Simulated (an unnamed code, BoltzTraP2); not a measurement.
# Strain and the band edges of SnSe2

Wanted: volume and shear deformation potentials of SnSe2, with elastic constants from the same runs. The cell was relaxed beforehand at this level; its volume lies 18.0 % over that of the starting entry.

Program: the unnamed code. Level of theory: DFT PBE, scalar-relativistic, plane waves, PAW. Results are calculated unless marked as measured.

This is a report of a sequence of runs, with most program output left out.

## Step 1: Starting point

Symmetry: P-3m1, No. 164, trigonal system. The conventional cell has a = 3.872 Å, b = 3.872 Å, c = 6.988 Å, α = 90.00°, β = 90.00°, γ = 120.00°. Nearest to Sn lie 6 Se at 2.75 Å. Se has 3 Sn at 2.75 Å nearest. Farther neighbours and most contacts between anions are not listed.

As a file:

```cif
data_structure
_symmetry_space_group_name_H-M 'P-3m1'
_symmetry_Int_Tables_number 164
_cell_length_a 3.8720
_cell_length_b 3.8720
_cell_length_c 6.9882
_cell_angle_alpha 90.000
_cell_angle_beta 90.000
_cell_angle_gamma 120.000
_cell_volume 90.73
loop_
_atom_site_label
_atom_site_type_symbol
_atom_site_symmetry_multiplicity
_atom_site_Wyckoff_symbol
_atom_site_fract_x
_atom_site_fract_y
_atom_site_fract_z
_atom_site_occupancy
Sn1 Sn 1 a 0.00000 0.00000 0.00000 1
Se1 Se 2 d 0.33333 0.66667 0.22812 1
```

## Step 2: Tight relaxation

The runs that follow take small differences, which need a base closer to rest than an ordinary relaxation gives.

The input, input.yaml:

```yaml
crystal:
  lattice:
    - [3.8720093166, 0.0, 0.0]
    - [-1.9360046583, 3.3532584319, 0.0]
    - [0.0, 0.0, 6.9882249592]
  atoms:
    - { symbol: Sn, position: [0.0, 0.0, 0.0] }
    - { symbol: Se, position: [0.3333333333, 0.6666666667, 0.22811552] }
    - { symbol: Se, position: [0.6666666667, 0.3333333333, 0.77188448] }
kpoints:
  mp_grid: { grid: [9, 9, 4] }
hamiltonian:
  xc: pbe
scf:
  occupations: { method: fixed }
output:
  forces: true
  stress: true
  eigenvalues: true
  write_density: true
  write_potential: true
  elf: true
  volumetric_format: npy
relax:
  adjacent_minimum: "off"
  f_tol: 0.001
  max_steps: 60
  cell: { stress_tol: 0.01 }
```

Launch:

```bash
$ dft run input.yaml --threads 2 --pin off --max-ram 5120MiB --backend cpu --events-out ev --progress --plain --runs-dir out
```

It took 21 s on 2 threads of Intel Xeon Platinum 8375C at 2.90GHz (Ice Lake), shared host; peak memory 0.49 GiB; 41 s of CPU time.

Relaxation path:

```
step  energy less that of the first step (eV)  largest force component (eV/Å)  pressure (GPa)  volume (Å³)
   1                                   0.0000                          0.0033            0.01        90.73
   2                                   0.0000                          0.0077           -0.01        90.74
   3                                   0.0000                          0.0002            0.00        90.75
  4*                                   0.0000                          0.0002            0.00        90.75
   5                                   0.0000                          0.0009            0.00        90.77
   6                                   0.0000                          0.0027           -0.01        90.90
   7                                   0.0000                          0.0021           -0.01        91.00
   8                                   0.0000                          0.0006            0.00        91.04
  9*                                   0.0000                          0.0006            0.00        91.04
```

Relaxation steps marked * repeat the geometry before them on a plane-wave basis chosen anew for their cell, so energy and pressure can jump there. Relaxation step 2 was tried and not accepted.

Forces are held to the 12 operations that the run works with; a distortion that breaks them can't arise in this run.

| conventional cell, symmetrised | before | after | change |
| --- | --- | --- | --- |
| a (Å) | 3.872 | 3.872 | -0.0 % |
| b (Å) | 3.872 | 3.872 | -0.0 % |
| c (Å) | 6.988 | 7.012 | +0.3 % |
| volume (Å³/atom) | 30.24 | 30.35 | +0.3 % |

The relaxed structure:

```
Sn Se
1.0
     3.87185    0.00000    0.00000
    -1.93593    3.35312    0.00000
     0.00000    0.00000    7.01225
Sn Se
1 2
Direct
  0.00000 0.00000 0.00000
  0.33333 0.66667 0.22741
  0.66667 0.33333 0.77259
```

This step gave:

| Quantity | Value |
| --- | --- |
| free energy | -16963.3968 eV |
| pressure | -0.002423 GPa |
| energy per atom | -5654.4656 eV |
| volume per atom | 30.35 Å³ |
| VBM k | 0, 0.1111, -0.25 |
| CBM k | 0, 0.4444, -0.5 |
| gap on the ground-state mesh | 0.7587 eV |
| direct gap on the ground-state mesh | 1.118 eV |

## Step 3: Curvature at the band edges

Central differences along 13 directions give the curvature at each extremum. Two step lengths are used, which the caption names.

The input, input.yaml:

```yaml
crystal:
  lattice:
    - [3.8718541278, 0.0, 0.0]
    - [-1.9359270639, 3.3531240344, 0.0]
    - [0.0, 0.0, 7.0122506974]
  atoms:
    - { symbol: Sn, position: [0.0, 0.0, 0.0] }
    - { symbol: Se, position: [0.3333333333, 0.6666666667, 0.2274079563] }
    - { symbol: Se, position: [0.6666666667, 0.3333333333, 0.7725920437] }
kpoints:
  mp_grid: { grid: [9, 9, 4] }
hamiltonian:
  xc: pbe
scf:
  occupations: { method: gaussian, width: 0.01 }
  n_extra_bands: 9
output:
  eigenvalues: true
  eigenstates:
    kpoints:
      - [0.0, -0.5, -0.5]
      - [0.004929798, -0.502464899, -0.5]
      - [0.0, -0.49573067, -0.5]
      - [0.0, -0.5, -0.491071725]
      - [0.003485893, -0.498724074, -0.5]
      - [0.003485893, -0.504761819, -0.5]
      - [0.003485893, -0.501742947, -0.493686756]
      - [0.003485893, -0.501742947, -0.506313244]
      [... 204 more points cut here ...]
checkpoint:
  read: start.run
  write: ck
  compress: false
  write_wavefunctions: false
  write_every: 100000
```

Wall time 9.2 s (2 threads); peak memory 0.58 GiB; 18 s of CPU time.

This step gave:

```
gap                             : 0.6872 eV
least direct gap at the extrema : 1.078 eV
```

Principal masses from central differences at 0.008 and 0.03 1/Å; none where several bands meet, where no mass tensor could be fitted or where the gap at the point is too small for a parabola. Band extrema:

```
      band           point      k1      k2       k3  valleys in the zone  degeneracy  E - E_VBM (eV)  direct gap there (eV)  m1 (m_e)  m2 (m_e)  m3 (m_e)  DOS mass of one valley (m_e)  conductivity mass (m_e)  non-parabolicity (1/eV)
conduction               L       0    -0.5     -0.5                    3           1          0.6872                  1.078     0.213     0.605        12                          1.16                    0.467                        -
conduction               Γ       0       0        0                    1           1           1.088                  1.219     0.125     0.125     0.243                         0.156                    0.149                        -
conduction               K  0.3333  0.3333        0                    2           1           1.578                  2.588     0.844      1.74      1.74                          1.36                     1.28                        -
   valence  (0,0.14,-0.15)       0   0.137  -0.1482                    6           1               0                   2.08     0.187       1.5      6.61                          1.23                    0.487                        -
```

The refined gap is 0.687 eV, 72 meV under the value on the ground-state mesh, which misses an extremum.

## Step 4: Strained cell: uniform, +0.5 %

Uniform scaling of the cell gives the volume potentials and the stiffness against it.

The cell differs from the one that the last finished run ended in (a 3.872 → 3.891 Å, b 3.872 → 3.891 Å, c 7.012 → 7.047 Å).

The input, input.yaml:

```yaml
crystal:
  lattice:
    - [3.8912133984, 0.0, 0.0]
    - [-1.9456066992, 3.3698896546, 0.0]
    - [0.0, 0.0, 7.0473119509]
  atoms:
    - { symbol: Sn, position: [0.0, 0.0, 0.0] }
    - { symbol: Se, position: [0.3333333333, 0.6666666667, 0.2274079563] }
    - { symbol: Se, position: [0.6666666667, 0.3333333333, 0.7725920437] }
kpoints:
  mp_grid: { grid: [6, 6, 4] }
hamiltonian:
  xc: pbe
scf:
  occupations: { method: gaussian, width: 0.01 }
  n_extra_bands: 6
output:
  forces: true
  stress: true
  eigenvalues: true
  eigenstates:
    kpoints:
      - [0.5, 0.5, 0.5]
      - [0.0, 0.5, 0.5]
      - [0.5, 0.0, 0.5]
      - [0.0, 0.0, 0.0]
      - [-0.137011669, 0.137011669, 0.148230474]
      - [0.0, -0.137011669, 0.148230474]
      - [-0.137011669, 0.0, -0.148230474]
  write_potential: true
  volumetric_format: npy
relax:
  adjacent_minimum: "off"
  f_tol: 0.002
  max_steps: 30
```

It took 6.5 s on 2 threads; peak memory 0.46 GiB.

Relaxation path:

| step | energy less that of the first step (eV) | largest force component (eV/Å) |
| --- | --- | --- |
| 1 | 0.0000 | 0.1313 |
| 2 | 0.0053 | 0.2559 |
| 3 | -0.0020 | 0.0044 |
| 4 | -0.0020 | 0.0000 |

Relaxation step 2 was tried and not accepted.

Forces are held to the 12 operations that the run works with; a distortion that breaks them can't arise in this run.

The atoms that moved most (Å):

```
atom     dx     dy      dz  length
 Se2  0.000  0.000  -0.015   0.015
 Se3  0.000  0.000   0.015   0.015
```

Final coordinates:

```xyz
3
Lattice="3.8912 0.0000 0.0000 -1.9456 3.3699 0.0000 0.0000 0.0000 7.0473" Properties=species:S:1:pos:R:3 pbc="T T T"
Sn    0.0000    0.0000    0.0000
Se    0.0000    2.2466    1.5876
Se    1.9456    1.1233    5.4597
```

From the run's Fermi level; bands 1 to 23 are filled. Levels at the listed points:

| k1 | k2 | k3 | band 21 (eV) | band 22 (eV) | band 23 (eV) | band 24 (eV) | band 25 (eV) | band 26 (eV) |
| --- | --- | --- | --- | --- | --- | --- | --- | --- |
| 0.5 | 0.5 | 0.5 | -2.358 | -0.9479 | -0.7199 | 0.3649 | 3.86 | 4.63 |
| 0 | 0.5 | 0.5 | -2.358 | -0.9479 | -0.7199 | 0.3649 | 3.86 | 4.63 |
| 0.5 | 0 | 0.5 | -2.358 | -0.9479 | -0.7199 | 0.3649 | 3.86 | 4.63 |
| 0 | 0 | 0 | -0.8389 | -0.4872 | -0.4872 | 0.7184 | 2.688 | 4.199 |
| -0.137 | 0.137 | 0.1482 | -1.349 | -0.8133 | -0.3533 | 1.694 | 3.255 | 4.193 |
| 0 | -0.137 | 0.1482 | -1.349 | -0.8133 | -0.3533 | 1.694 | 3.255 | 4.193 |
| -0.137 | 0 | -0.1482 | -1.349 | -0.8133 | -0.3533 | 1.694 | 3.255 | 4.193 |

The pressure is -0.29 GPa.

## Step 5: Strained cell: uniform, -0.5 %

The opposite sign, so that central differences cancel the even orders.

The cell differs from the one that the last finished run ended in (a 3.891 → 3.852 Å, b 3.891 → 3.852 Å, c 7.047 → 6.977 Å).

Edit input.yaml of step 4 so:

```diff
@@ -2,5 +2,5 @@
   lattice:
-    - [3.8912133984, 0.0, 0.0]
-    - [-1.9456066992, 3.3698896546, 0.0]
-    - [0.0, 0.0, 7.0473119509]
+    - [3.8524948571, 0.0, 0.0]
+    - [-1.9262474286, 3.3363584142, 0.0]
+    - [0.0, 0.0, 6.9771894439]
   atoms:
```

The job ended after 6.1 s (2 threads; peak memory 0.47 GiB).

The steps of the relaxation:

| step | energy less that of the first step (eV) | largest force component (eV/Å) |
| --- | --- | --- |
| 1 | 0.0000 | 0.1205 |
| 2 | 0.0050 | 0.2422 |
| 3 | -0.0016 | 0.0041 |
| 4 | -0.0016 | 0.0000 |

Relaxation step 2 was tried and not accepted.

The run keeps the 12 symmetry operations that it works with, so distortions that break them were not tested.

The atoms that moved most (Å):

```
atom     dx     dy      dz  length
 Se2  0.000  0.000   0.013   0.013
 Se3  0.000  0.000  -0.013   0.013
```

The relaxed structure:

```xyz
3
Lattice="3.8525 0.0000 0.0000 -1.9262 3.3364 0.0000 0.0000 0.0000 6.9772" Properties=species:S:1:pos:R:3 pbc="T T T"
Sn    0.0000    0.0000    0.0000
Se    0.0000    2.2242    1.5997
Se    1.9262    1.1121    5.3775
```

From the run's Fermi level; bands 1 to 23 are filled. Levels at the listed points:

```
    k1      k2       k3  band 21 (eV)  band 22 (eV)  band 23 (eV)  band 24 (eV)  band 25 (eV)  band 26 (eV)
   0.5     0.5      0.5        -2.442        -1.016       -0.7356        0.3378          3.86         4.516
     0     0.5      0.5        -2.442        -1.016       -0.7356        0.3378          3.86         4.516
   0.5       0      0.5        -2.442        -1.016       -0.7356        0.3378          3.86         4.516
     0       0        0       -0.7974       -0.4487       -0.4487        0.7846         2.786         4.275
-0.137   0.137   0.1482        -1.319       -0.8446       -0.3208         1.793         3.325          4.27
     0  -0.137   0.1482        -1.319       -0.8446       -0.3208         1.793         3.325          4.27
-0.137       0  -0.1482        -1.319       -0.8446       -0.3208         1.793         3.325          4.27
```

The pressure is 0.44 GPa.

From the first step to the last the energy fell by 0.002 eV, and the largest move was 0.013 Å (Se2 and 1 other atom alike).

## Step 6: Strained cell: along x, +0.5 %

A stretch along x gives the potentials and stresses for that axis.

The cell differs from the one that the last finished run ended in (a 3.852 → 3.891 Å, b 3.852 → 3.877 Å, c 6.977 → 7.012 Å).

Edit input.yaml of step 5 so:

```diff
@@ -2,5 +2,5 @@
   lattice:
-    - [3.8524948571, 0.0, 0.0]
-    - [-1.9262474286, 3.3363584142, 0.0]
-    - [0.0, 0.0, 6.9771894439]
+    - [3.8912133984, 0.0, 0.0]
+    - [-1.9456066992, 3.3531240344, 0.0]
+    - [0.0, 0.0, 7.0122506974]
   atoms:
```

Wall time 11 s (2 threads); peak memory 0.49 GiB.

No atom moved by 0.005 Å in the relaxation.

From the run's Fermi level; bands 1 to 23 are filled. Levels at the listed points:

| k1 | k2 | k3 | band 21 (eV) | band 22 (eV) | band 23 (eV) | band 24 (eV) | band 25 (eV) | band 26 (eV) |
| --- | --- | --- | --- | --- | --- | --- | --- | --- |
| 0.5 | 0.5 | 0.5 | -2.372 | -0.9589 | -0.7097 | 0.3717 | 3.881 | 4.601 |
| 0 | 0.5 | 0.5 | -2.364 | -0.9604 | -0.7414 | 0.3462 | 3.843 | 4.605 |
| 0.5 | 0 | 0.5 | -2.372 | -0.9589 | -0.7097 | 0.3717 | 3.881 | 4.601 |
| 0 | 0 | 0 | -0.8072 | -0.4848 | -0.4619 | 0.7364 | 2.717 | 4.202 |
| -0.137 | 0.137 | 0.1482 | -1.329 | -0.8056 | -0.3335 | 1.726 | 3.288 | 4.2 |
| 0 | -0.137 | 0.1482 | -1.353 | -0.8176 | -0.3513 | 1.724 | 3.257 | 4.252 |
| -0.137 | 0 | -0.1482 | -1.329 | -0.8056 | -0.3335 | 1.726 | 3.288 | 4.2 |

## Step 7: Strained cell: along x, -0.5 %

The same strain reversed: the difference of the two runs gives the linear term.

The cell differs from the one that the last finished run ended in (a 3.891 → 3.852 Å, b 3.877 → 3.867 Å, γ 120.1 → 119.9°).

Edit input.yaml of step 6 so:

```diff
@@ -2,4 +2,4 @@
   lattice:
-    - [3.8912133984, 0.0, 0.0]
-    - [-1.9456066992, 3.3531240344, 0.0]
+    - [3.8524948571, 0.0, 0.0]
+    - [-1.9262474286, 3.3531240344, 0.0]
     - [0.0, 0.0, 7.0122506974]
```

Wall time 10 s (2 threads); peak memory 0.51 GiB; 20 s of CPU time.

No atom moved by 0.005 Å in the relaxation.

From the run's Fermi level; bands 1 to 23 are filled. Levels at the listed points:

```csv
k1,k2,k3,band 21 (eV),band 22 (eV),band 23 (eV),band 24 (eV),band 25 (eV),band 26 (eV)
0.5,0.5,0.5,-2.421,-1.001,-0.7428,0.3344,3.845,4.547
0,0.5,0.5,-2.433,-1,-0.71,0.3608,3.883,4.545
0.5,0,0.5,-2.421,-1.001,-0.7428,0.3344,3.845,4.547
0,0,0,-0.7994,-0.4721,-0.4476,0.77,2.757,4.231
-0.137,0.137,0.1482,-1.337,-0.8507,-0.3383,1.764,3.294,4.263
0,-0.137,0.1482,-1.311,-0.8394,-0.3196,1.766,3.327,4.214
-0.137,0,-0.1482,-1.337,-0.8507,-0.3383,1.764,3.294,4.263
```

## Step 8: Strained cell: along z, +0.5 %

A stretch along z gives the potentials and stresses for that axis.

The cell differs from the one that the last finished run ended in (a 3.852 → 3.872 Å, c 7.012 → 7.047 Å; other edges change by under 0.2 %).

Edit input.yaml of step 7 so:

```diff
@@ -2,5 +2,5 @@
   lattice:
-    - [3.8524948571, 0.0, 0.0]
-    - [-1.9262474286, 3.3531240344, 0.0]
-    - [0.0, 0.0, 7.0122506974]
+    - [3.8718541278, 0.0, 0.0]
+    - [-1.9359270639, 3.3531240344, 0.0]
+    - [0.0, 0.0, 7.0473119509]
   atoms:
```

It took 6.4 s on 2 threads; peak memory 0.47 GiB.

From the run's Fermi level; bands 1 to 23 are filled. Levels at the listed points:

| k1 | k2 | k3 | band 21 (eV) | band 22 (eV) | band 23 (eV) | band 24 (eV) | band 25 (eV) | band 26 (eV) |
| --- | --- | --- | --- | --- | --- | --- | --- | --- |
| 0.5 | 0.5 | 0.5 | -2.407 | -0.9818 | -0.724 | 0.3524 | 3.859 | 4.58 |
| 0 | 0.5 | 0.5 | -2.407 | -0.9818 | -0.724 | 0.3524 | 3.859 | 4.58 |
| 0.5 | 0 | 0.5 | -2.407 | -0.9818 | -0.724 | 0.3524 | 3.859 | 4.58 |
| 0 | 0 | 0 | -0.8184 | -0.4661 | -0.4661 | 0.7593 | 2.736 | 4.235 |
| -0.137 | 0.137 | 0.1482 | -1.332 | -0.8442 | -0.3385 | 1.741 | 3.29 | 4.23 |
| 0 | -0.137 | 0.1482 | -1.332 | -0.8442 | -0.3385 | 1.741 | 3.29 | 4.23 |
| -0.137 | 0 | -0.1482 | -1.332 | -0.8442 | -0.3385 | 1.741 | 3.29 | 4.23 |

The relaxation ends 0.2 meV an atom lower, with a largest force component of 0.0017 eV/Å.

## Step 9: Strained cell: along z, -0.5 %

The cell differs from the one that the last finished run ended in (c 7.047 → 6.977 Å).

Edit input.yaml of step 8 so:

```diff
@@ -4,3 +4,3 @@
     - [-1.9359270639, 3.3531240344, 0.0]
-    - [0.0, 0.0, 7.0473119509]
+    - [0.0, 0.0, 6.9771894439]
   atoms:
```

Wall time 5.6 s (2 threads); peak memory 0.47 GiB.

(Continued in part 2 of 2.)

[Launcher and loader lines and one remark on files are left out of these logs.]

[Logs are printed without paths, hosts, clocks, repeated set-up lines and the standing remarks that a program may print on its own settings, such as how far it seeks lower states.]

[Hosts, paths, dates, database ids (printed as entryN), source tags and the programs' standing remarks are cut or masked in the printed files.]
